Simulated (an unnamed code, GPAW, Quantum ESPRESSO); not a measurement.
# Angle-resolved view of bilayer AB-type graphene, part 6 of 9

Aim: the bands that angle-resolved photoemission would see on bilayer AB-type graphene, and the vacuum level.

What experiments report for this system:
- Work function, as-grown bilayer on CuNi(111): 4.4 eV (UPS, He I; as-grown CVD bilayer on single-crystal CuNi(111); Bilayer on CuNi(111) metal; substrate doping or interface dipole may shift the work function from the free-standing value). “Chemically Induced Transformation of CVD-Grown Bilayer Graphene into Single Layer Diamond”, 2019, arxiv:1901.02131.
- Band energy, gamma1 interlayer hopping, equal to the splitting of the two conduction bands at K; from SWM fit: 0.3 eV (resonant Raman, G' band dispersion with double-resonance fit; exfoliated bilayer flake on 300 nm SiO2/Si; Tight-binding (SWM) parameter fitted to double-resonance Raman dispersion, not a directly observed band splitting; some SWM parameters not determined.). “Probing the Electronic Structure of Bilayer Graphene by Raman Scattering”, 2007, arxiv:0708.1345.
- Core-level shift, C 1s shift of bilayer relative to monolayer: -160 meV (synchrotron scanning photoelectron microscopy; exfoliated bilayer against CVD monolayer, both suspended; Difference of binding energies from different spots; lay 1L value has 0.05 eV uncertainty). “Intrinsic core level photoemission of suspended graphene”, 2018, arxiv:1807.11870.

unnamed code, Quantum ESPRESSO 7.5 and GPAW 26.7.0; DFT, LDA, plane-wave PAW, default files, scalar-relativistic (the session's first sound run).

So far, work function, upper face (eV): step 3 (relaxation, LDA) 4.55; step 4 (layer-resolved bands, DOS and potential, LDA) 4.55; step 6 (Quantum ESPRESSO: planar potential) 4.56.

### Step 8. Quantum ESPRESSO: bands

Level of this step: DFT, LDA, plane waves, ultrasoft GBRV pseudopotentials, scalar-relativistic (Quantum ESPRESSO).

The bands are solved at chosen points on the fixed potential, and their plane-wave coefficients give each state's share by layer.

Contents of bands.in:

```
&control
  calculation = 'bands'
  prefix = 'pes'
  outdir = './tmp'
  pseudo_dir = './pp'
  verbosity = 'high'
/
&system
  ibrav = 0
  nat = 4
  ntyp = 1
  ecutwfc = 40.0
  ecutrho = 200.0
  occupations = 'smearing'
  nbnd = 16
  smearing = 'fd'
  degauss = 0.00367
/
&electrons
  conv_thr = 4e-09
  mixing_beta = 0.3
  electron_maxstep = 120
  mixing_mode = 'local-TF'
  diago_full_acc = .true.
/
ATOMIC_SPECIES
C 12.0110 c_lda_v1.2.uspp.F.UPF
CELL_PARAMETERS angstrom
 2.445006980 -0.000000000 -0.000000000
 -1.222503490 2.117438158 -0.000000000
 -0.000000000 -0.000000000 18.400563633
ATOMIC_POSITIONS crystal
C 0.333333333 0.666666667 0.584530711
C 0.666666667 0.333333333 0.584485418
C 0.666666667 0.333333333 0.415514582
C 0.000000000 0.000000000 0.415469289
K_POINTS crystal
48
 0.33333333 0.33333333 0.00000000 1
 0.31666667 0.31666667 0.00000000 1
 0.30000000 0.30000000 0.00000000 1
 0.28333333 0.28333333 0.00000000 1
 0.26666667 0.26666667 0.00000000 1
 0.25000000 0.25000000 0.00000000 1
 ! [... 40 more points ...]
 0.36666667 0.26666667 0.00000000 1
 0.35000000 0.30000000 0.00000000 1
```

The run is started by

```
$ OMP_NUM_THREADS=1 mpirun -n 8 pw.x -nk 8 -in bands.in > bands.out
```

The log of the run:

```text
[banner, memory and clock lines left out]
Program PWSCF v.7.5 starts

          URL

     Atomic positions and unit cell read from directory:
     ./tmp/pes.save/

     Message from routine setup:
     using ibrav=0 with symmetry is DISCOURAGED, use correct ibrav instead

     G-vector sticks info

     bravais-lattice index     =            0
     lattice parameter (alat)  =       4.6204  a.u.
     unit-cell volume          =     642.8632 (a.u.)^3
     number of atoms/cell      =            4
     number of atomic types    =            1
     number of electrons       =        16.00
     number of Kohn-Sham states=           16
     kinetic-energy cutoff     =      40.0000  Ry
     charge density cutoff     =     200.0000  Ry
     Exchange-correlation= SLA  PZ   NOGX NOGC
                           (   1   1   0   0   0   0   0)

     celldm(1)=   4.620394  celldm(2)=   0.000000  celldm(3)=   0.000000
     celldm(4)=   0.000000  celldm(5)=   0.000000  celldm(6)=   0.000000

     crystal axes: (cart. coord. in units of alat)
               a(1) = (   1.000000  -0.000000  -0.000000 )
               a(2) = (  -0.500000   0.866025  -0.000000 )
               a(3) = (  -0.000000  -0.000000   7.525771 )

     reciprocal axes: (cart. coord. in units 2 pi/alat)
               b(1) = (  1.000000  0.577350  0.000000 )
               b(2) = (  0.000000  1.154701  0.000000 )
               b(3) = (  0.000000  0.000000  0.132877 )

     PseudoPot. # 1 for C  read from file:
     ./pp/c_lda_v1.2.uspp.F.UPF
     Pseudo is Ultrasoft + core correction, Zval =  4.0
     Generated by new atomic code, or converted to UPF format
     Using radial grid of  721 points,  4 beta functions with:
                l(1) =   0
                l(2) =   0
                l(3) =   1
                l(4) =   1
     Q(r) pseudized with  8 coefficients,  rinner =    1.100   1.100   1.100

     atomic species   valence    mass     pseudopotential
     C                 4.00    12.01100     C ( 1.00)

     12 Sym. Ops., with inversion, found ( 6 have fractional translation)

                                    s                        frac. trans.

      isym =  1     identity

 cryst.   s( 1) = (     1          0          0      )
                  (     0          1          0      )
                  (     0          0          1      )

 cart.    s( 1) = (  1.0000000  0.0000000  0.0000000 )
                  (  0.0000000  1.0000000  0.0000000 )
                  (  0.0000000  0.0000000  1.0000000 )

      isym =  2     180 deg rotation - cart. axis [1,0,0]

 cryst.   s( 2) = (     1          0          0      )    f =( -0.3333333 )
                  (    -1         -1          0      )       (  0.3333333 )
                  (     0          0         -1      )       (  0.0000000 )

 cart.    s( 2) = (  1.0000000  0.0000000  0.0000000 )    f =( -0.5000000 )
                  (  0.0000000 -1.0000000  0.0000000 )       (  0.2886751 )
                  (  0.0000000  0.0000000 -1.0000000 )       (  0.0000000 )

      isym =  3     120 deg rotation - cryst. axis [0,0,1]

 cryst.   s( 3) = (     0          1          0      )
                  (    -1         -1          0      )
                  (     0          0          1      )

 cart.    s( 3) = ( -0.5000000 -0.8660254  0.0000000 )
                  (  0.8660254 -0.5000000  0.0000000 )
                  (  0.0000000  0.0000000  1.0000000 )

      isym =  4     120 deg rotation - cryst. axis [0,0,-1]

 cryst.   s( 4) = (    -1         -1          0      )
                  (     1          0          0      )
                  (     0          0          1      )

 cart.    s( 4) = ( -0.5000000  0.8660254  0.0000000 )
                  ( -0.8660254 -0.5000000  0.0000000 )
                  (  0.0000000  0.0000000  1.0000000 )

      isym =  5     180 deg rotation - cryst. axis [0,1,0]

 cryst.   s( 5) = (    -1         -1          0      )    f =( -0.3333333 )
                  (     0          1          0      )       (  0.3333333 )
                  (     0          0         -1      )       (  0.0000000 )

 cart.    s( 5) = ( -0.5000000 -0.8660254  0.0000000 )    f =( -0.5000000 )
                  ( -0.8660254  0.5000000  0.0000000 )       (  0.2886751 )
                  (  0.0000000  0.0000000 -1.0000000 )       (  0.0000000 )

      isym =  6     180 deg rotation - cryst. axis [1,1,0]

 cryst.   s( 6) = (     0          1          0      )    f =( -0.3333333 )
                  (     1          0          0      )       (  0.3333333 )
                  (     0          0         -1      )       (  0.0000000 )

 cart.    s( 6) = ( -0.5000000  0.8660254  0.0000000 )    f =( -0.5000000 )
                  (  0.8660254  0.5000000  0.0000000 )       (  0.2886751 )
                  (  0.0000000  0.0000000 -1.0000000 )       (  0.0000000 )

      isym =  7     inversion

 cryst.   s( 7) = (    -1          0          0      )    f =( -0.3333333 )
                  (     0         -1          0      )       (  0.3333333 )
                  (     0          0         -1      )       (  0.0000000 )

 cart.    s( 7) = ( -1.0000000  0.0000000  0.0000000 )    f =( -0.5000000 )
                  (  0.0000000 -1.0000000  0.0000000 )       (  0.2886751 )
                  (  0.0000000  0.0000000 -1.0000000 )       (  0.0000000 )

      isym =  8     inv. 180 deg rotation - cart. axis [1,0,0]

 cryst.   s( 8) = (    -1          0          0      )
                  (     1          1          0      )
                  (     0          0          1      )

 cart.    s( 8) = ( -1.0000000  0.0000000  0.0000000 )
                  (  0.0000000  1.0000000  0.0000000 )
                  (  0.0000000  0.0000000  1.0000000 )

      isym =  9     inv. 120 deg rotation - cryst. axis [0,0,1]

 cryst.   s( 9) = (     0         -1          0      )    f =( -0.3333333 )
                  (     1          1          0      )       (  0.3333333 )
                  (     0          0         -1      )       (  0.0000000 )

 cart.    s( 9) = (  0.5000000  0.8660254  0.0000000 )    f =( -0.5000000 )
                  ( -0.8660254  0.5000000  0.0000000 )       (  0.2886751 )
                  (  0.0000000  0.0000000 -1.0000000 )       (  0.0000000 )

      isym = 10     inv. 120 deg rotation - cryst. axis [0,0,-1]

 cryst.   s(10) = (     1          1          0      )    f =( -0.3333333 )
                  (    -1          0          0      )       (  0.3333333 )
                  (     0          0         -1      )       (  0.0000000 )

 cart.    s(10) = (  0.5000000 -0.8660254  0.0000000 )    f =( -0.5000000 )
                  (  0.8660254  0.5000000  0.0000000 )       (  0.2886751 )
[...]
1        C      tau(   1) = (  -0.0000000   0.5773503   4.3990445  )
         2        C      tau(   2) = (   0.5000000   0.2886751   4.3987036  )
         3        C      tau(   3) = (   0.5000000   0.2886751   3.1270678  )
         4        C      tau(   4) = (   0.0000000   0.0000000   3.1267269  )

   Crystallographic axes

     site n.     atom                  positions (cryst. coord.)
         1        C      tau(   1) = (  0.3333333  0.6666667  0.5845307  )
         2        C      tau(   2) = (  0.6666667  0.3333333  0.5844854  )
         3        C      tau(   3) = (  0.6666667  0.3333333  0.4155146  )
         4        C      tau(   4) = (  0.0000000  0.0000000  0.4154693  )

     number of k points=    48  Fermi-Dirac smearing, width (Ry)=  0.0037
                       cart. coord. in units 2pi/alat
        k(    1) = (   0.3333333   0.5773503   0.0000000), wk =   0.0416667
        k(    2) = (   0.3166667   0.5484828   0.0000000), wk =   0.0416667
        k(    3) = (   0.3000000   0.5196152   0.0000000), wk =   0.0416667
        k(    4) = (   0.2833333   0.4907477   0.0000000), wk =   0.0416667
        k(    5) = (   0.2666667   0.4618802   0.0000000), wk =   0.0416667
        k(    6) = (   0.2500000   0.4330127   0.0000000), wk =   0.0416667
        k(    7) = (   0.2333333   0.4041452   0.0000000), wk =   0.0416667
        k(    8) = (   0.2166667   0.3752777   0.0000000), wk =   0.0416667
        k(    9) = (   0.2000000   0.3464102   0.0000000), wk =   0.0416667
        k(   10) = (   0.1833333   0.3175426   0.0000000), wk =   0.0416667
        k(   11) = (   0.1666667   0.2886751   0.0000000), wk =   0.0416667
        k(   12) = (   0.1500000   0.2598076   0.0000000), wk =   0.0416667
        k(   13) = (   0.1333333   0.2309401   0.0000000), wk =   0.0416667
        k(   14) = (   0.1166667   0.2020726   0.0000000), wk =   0.0416667
        k(   15) = (   0.1000000   0.1732051   0.0000000), wk =   0.0416667
        k(   16) = (   0.0833333   0.1443376   0.0000000), wk =   0.0416667
[...]
cryst. coord.
[...]
k(   41) = (   0.4666667   0.0666667   0.0000000), wk =   0.0416667
        k(   42) = (   0.4500000   0.1000000   0.0000000), wk =   0.0416667
        k(   43) = (   0.4333333   0.1333333   0.0000000), wk =   0.0416667
        k(   44) = (   0.4166667   0.1666667   0.0000000), wk =   0.0416667
        k(   45) = (   0.4000000   0.2000000   0.0000000), wk =   0.0416667
        k(   46) = (   0.3833333   0.2333333   0.0000000), wk =   0.0416667
        k(   47) = (   0.3666667   0.2666667   0.0000000), wk =   0.0416667
        k(   48) = (   0.3500000   0.3000000   0.0000000), wk =   0.0416667

     Dense  grid:    30733 G-vectors     FFT dimensions: (  24,  24, 160)

     Smooth grid:    22017 G-vectors     FFT dimensions: (  24,  24, 144)

     The potential is recalculated from file :
     ./tmp/pes.save/charge-density

     negative rho (up, down):  1.197E-04 0.000E+00
     Starting wfcs are   16 randomized atomic wfcs

     Band Structure Calculation
     Davidson diagonalization with overlap

     Computing kpt #:     1  of     6 on this pool

     Computing kpt #:     2  of     6 on this pool

     Computing kpt #:     3  of     6 on this pool

     Computing kpt #:     4  of     6 on this pool

     Computing kpt #:     5  of     6 on this pool

     Computing kpt #:     6  of     6 on this pool

     ethr =  2.50E-11,  avg # of iterations = 50.9

     End of band structure calculation

          k = 0.3333 0.5774 0.0000 (  2676 PWs)   bands (ev):

   -12.8989 -12.8044 -12.8044 -12.7189 -11.1197 -11.1197  -0.8793  -0.3763
    -0.3763   0.1717  10.0449  10.0449  12.3652  12.6525  12.6525  13.7084

          k = 0.3167 0.5485 0.0000 (  2701 PWs)   bands (ev):

   -13.3167 -13.1736 -12.5038 -12.4173 -11.0077 -10.9680  -1.2420  -0.5829
    -0.0911   0.4426  10.0432  10.1375  12.0830  12.5773  12.7271  13.4553

          k = 0.3000 0.5196 0.0000 (  2705 PWs)   bands (ev):

   -13.8817 -13.7127 -12.1259 -12.0426 -10.7173 -10.6644  -1.8241  -1.0236
     0.4200   0.9346  10.0992  10.3038  11.4231  12.5541  12.6142  12.8787

          k = 0.2833 0.4907 0.0000 (  2711 PWs)   bands (ev):

   -14.4720 -14.2870 -11.7157 -11.6359 -10.3405 -10.2842  -2.4446  -1.5291
     0.9910   1.4921  10.1125  10.5033  10.6584  12.0871  12.2231  12.4946

          k = 0.2667 0.4619 0.0000 (  2719 PWs)   bands (ev):

   -15.0567 -14.8597 -11.2748 -11.1985  -9.9125  -9.8564  -3.0750  -2.0646
     1.6055   2.0941   9.8659   9.9032  10.6753  11.3724  11.6603  12.3022

          k = 0.2500 0.4330 0.0000 (  2735 PWs)   bands (ev):

   -15.6227 -15.4155 -10.8042 -10.7316  -9.4485  -9.3942  -3.7002  -2.6116
     2.2582   2.7336   9.0940   9.4106  10.4088  10.8898  11.3347  11.8822

          k = 0.2333 0.4041 0.0000 (  2755 PWs)   bands (ev):

   -16.1632 -15.9468 -10.3050 -10.2364  -8.9571  -8.9053  -4.3097  -3.1565
     2.9444   3.4056   8.3538   8.7831   9.6623  10.7241  10.8450  11.3915

          k = 0.2167 0.3753 0.0000 (  2759 PWs)   bands (ev):

   -16.6740 -16.4493  -9.7790  -9.7143  -8.4448  -8.3960  -4.8957  -3.6890
     3.6598   4.1054   7.6540   8.1309   8.9312  10.2305  10.3655  10.9367

          k = 0.2000 0.3464 0.0000 (  2749 PWs)   bands (ev):

[...]
k = 0.1833 0.3175 0.0000 (  2749 PWs)   bands (ev):

[...]
k = 0.1667 0.2887 0.0000 (  2757 PWs)   bands (ev):

[...]
k = 0.1500 0.2598 0.0000 (  2763 PWs)   bands (ev):

[...]
k = 0.1333 0.2309 0.0000 (  2765 PWs)   bands (ev):

[...]
k = 0.1167 0.2021 0.0000 (  2759 PWs)   bands (ev):

[...]
k = 0.1000 0.1732 0.0000 (  2773 PWs)   bands (ev):

[...]
k = 0.0833 0.1443 0.0000 (  2763 PWs)   bands (ev):

[...]
k = 0.4667 0.3464 0.0000 (  2746 PWs)   bands (ev):

[...]
k = 0.4500 0.3753 0.0000 (  2738 PWs)   bands (ev):

[...]
k = 0.4333 0.4041 0.0000 (  2732 PWs)   bands (ev):

[...]
k = 0.4167 0.4330 0.0000 (  2724 PWs)   bands (ev):

[...]
k = 0.4000 0.4619 0.0000 (  2716 PWs)   bands (ev):

   -13.9212 -13.8212 -13.0835 -13.0177  -9.3123  -9.2106  -2.2055  -1.6741
     0.9414   1.0457  10.3092  10.7625  10.9446  11.3548  11.6984  11.7978

          k = 0.3833 0.4907 0.0000 (  2722 PWs)   bands (ev):

   -13.7043 -13.6064 -12.8920 -12.8357  -9.9439  -9.8379  -1.8947  -1.3689
     0.7603   0.8054  10.3377  10.6287  11.4411  11.9209  12.0160  12.1049

          k = 0.3667 0.5196 0.0000 (  2712 PWs)   bands (ev):

   -13.4547 -13.3592 -12.7119 -12.6759 -10.5333 -10.4343  -1.5414  -1.0234
     0.3972   0.6093  10.1556  10.3483  12.0182  12.2329  12.2644  12.9776

          k = 0.3500 0.5485 0.0000 (  2692 PWs)   bands (ev):

   -13.1733 -13.0803 -12.6283 -12.6158 -10.9782 -10.9141  -1.1587  -0.6534
    -0.0291   0.3593  10.0487  10.1444  12.2578  12.4846  12.6178  13.5359

     XML data file, pseudopotentials, collected wavefunctions

```

A(k,E), total over k along the path and E. Zero: Fermi level.

Values in eV⁻¹, 12 rows by 16 columns, each cell a mean:
```
0.0 0.4 0.4 0.0 0.0 0.2 0.9 0.6 0.0 0.0 0.0 0.7 0.0 0.0 0.0 0.0
0.0 1.1 0.0 0.0 0.0 0.0 0.0 0.0 0.0 0.0 0.0 0.7 1.0 0.7 0.1 0.0
0.6 0.5 0.0 0.0 0.0 0.0 0.0 0.0 0.0 0.0 0.0 0.1 1.0 1.3 1.8 0.5
1.6 0.0 0.0 0.0 0.0 0.0 0.0 0.0 0.0 0.0 0.0 0.0 0.0 0.0 0.1 1.8
1.4 0.1 0.0 0.0 0.0 0.0 0.0 0.0 0.0 0.0 0.0 0.0 0.0 0.0 0.3 1.5
0.4 0.7 0.0 0.0 0.0 0.0 0.0 0.0 0.0 0.0 0.0 0.0 0.1 0.6 1.4 0.4
0.0 0.9 0.3 0.0 0.0 0.1 0.9 0.3 0.0 0.0 0.0 0.6 1.7 1.3 0.4 0.0
0.0 0.4 0.7 0.0 0.1 2.4 3.0 3.3 0.9 0.0 0.3 0.9 0.2 0.1 0.0 0.0
0.0 0.0 0.6 0.6 1.3 1.5 0.1 0.4 2.1 1.0 0.8 0.5 0.0 0.0 0.0 0.0
0.0 0.0 0.4 1.1 2.2 0.1 0.0 0.0 0.9 1.9 2.0 0.2 0.1 0.0 0.0 0.0
0.0 0.0 0.0 2.0 1.5 0.6 0.1 0.3 1.2 1.5 1.0 1.8 1.8 0.5 0.0 0.0
0.0 0.0 0.7 1.7 0.9 0.4 0.9 0.7 0.6 1.2 0.0 0.1 0.1 1.3 0.1 0.0
```
Columns: k along the path (Å⁻¹) from 0 to 4.05; rows upwards: E (eV) from -7.7 to 3.7.

Peaks of A(k,E) at the labelled points: for each region the eleven nearest the zero at most, each over 6 % of that point's highest, and the highest may be left out; weight and spread sum the levels within three half widths or 0.3 eV, so near peaks share levels. Peaks of the spectral function:

```
point  weight on  E (eV)  A (1/eV)  weight near the peak  rms spread of levels (eV)
    K      total    -0.5     4.195                     1                          0
    K      total       0     8.139                     2                          0
    K      total    0.54     4.134                     1                          0
    K        top    -0.5     1.581                 0.376                          0
    K        top       0     3.223                 0.792                          0
    K        top    0.54     1.754                 0.426                          0
    K     middle    -0.5     1.034                 0.249                          0
    K     middle       0     1.693                 0.416                          0
    K     middle    0.54     0.626                 0.148                          0
    Γ      total   -7.04     3.984                     1                          0
    Γ      total      -3     15.66                     4                      0.009
    Γ      total    3.54     3.981                     1                          0
    Γ        top   -7.04     1.598                 0.401                          0
    Γ        top      -3      7.54                 1.926                      0.009
    Γ        top    3.54     1.531                 0.384                          0
    Γ     middle   -7.04     0.426                 0.107                          0
    Γ     middle      -3     0.225                 0.057                      0.009
    Γ     middle    3.54     0.367                 0.092                          0
    M      total   -6.44     7.071                     2                      0.028
    M      total    -2.7     4.064                     1                          0
    M      total   -2.16     4.069                     1                          0
    M      total    1.48     4.079                     1                          0
    M      total    1.98      4.07                     1                          0
    M        top   -6.44     3.427                 0.969                      0.028
    M        top    -2.7     1.549                  0.38                          0
    M        top   -2.16     1.639                 0.403                          0
    M        top    1.48     1.557                 0.381                          0
    M        top    1.98     1.663                 0.409                          0
    M     middle   -6.46     0.221                 0.062                      0.027
    M     middle    -2.7     0.967                 0.239                          0
    M     middle   -2.16     0.791                 0.194                          0
    M     middle    1.48     0.965                 0.238                          0
    M     middle    1.98     0.743                 0.181                          0
```

Levels are drawn here with a half width of 0.08 eV, so heights of A(k,E) don't compare between steps with other widths.

(Part 6 of 9 ends here.)

[Logs are printed without paths, hosts, clocks, repeated set-up lines and the standing remarks that a program may print on its own settings, such as how far it seeks lower states.]

[Hosts, paths, dates, database ids (printed as entryN), source tags and the programs' standing remarks are cut or masked in the printed files.]

[Maps of the electrostatic potential energy from the unnamed code leave out the sawtooth potential of an applied field or a dipole correction, so their vacuum need not be flat; work functions include it.]
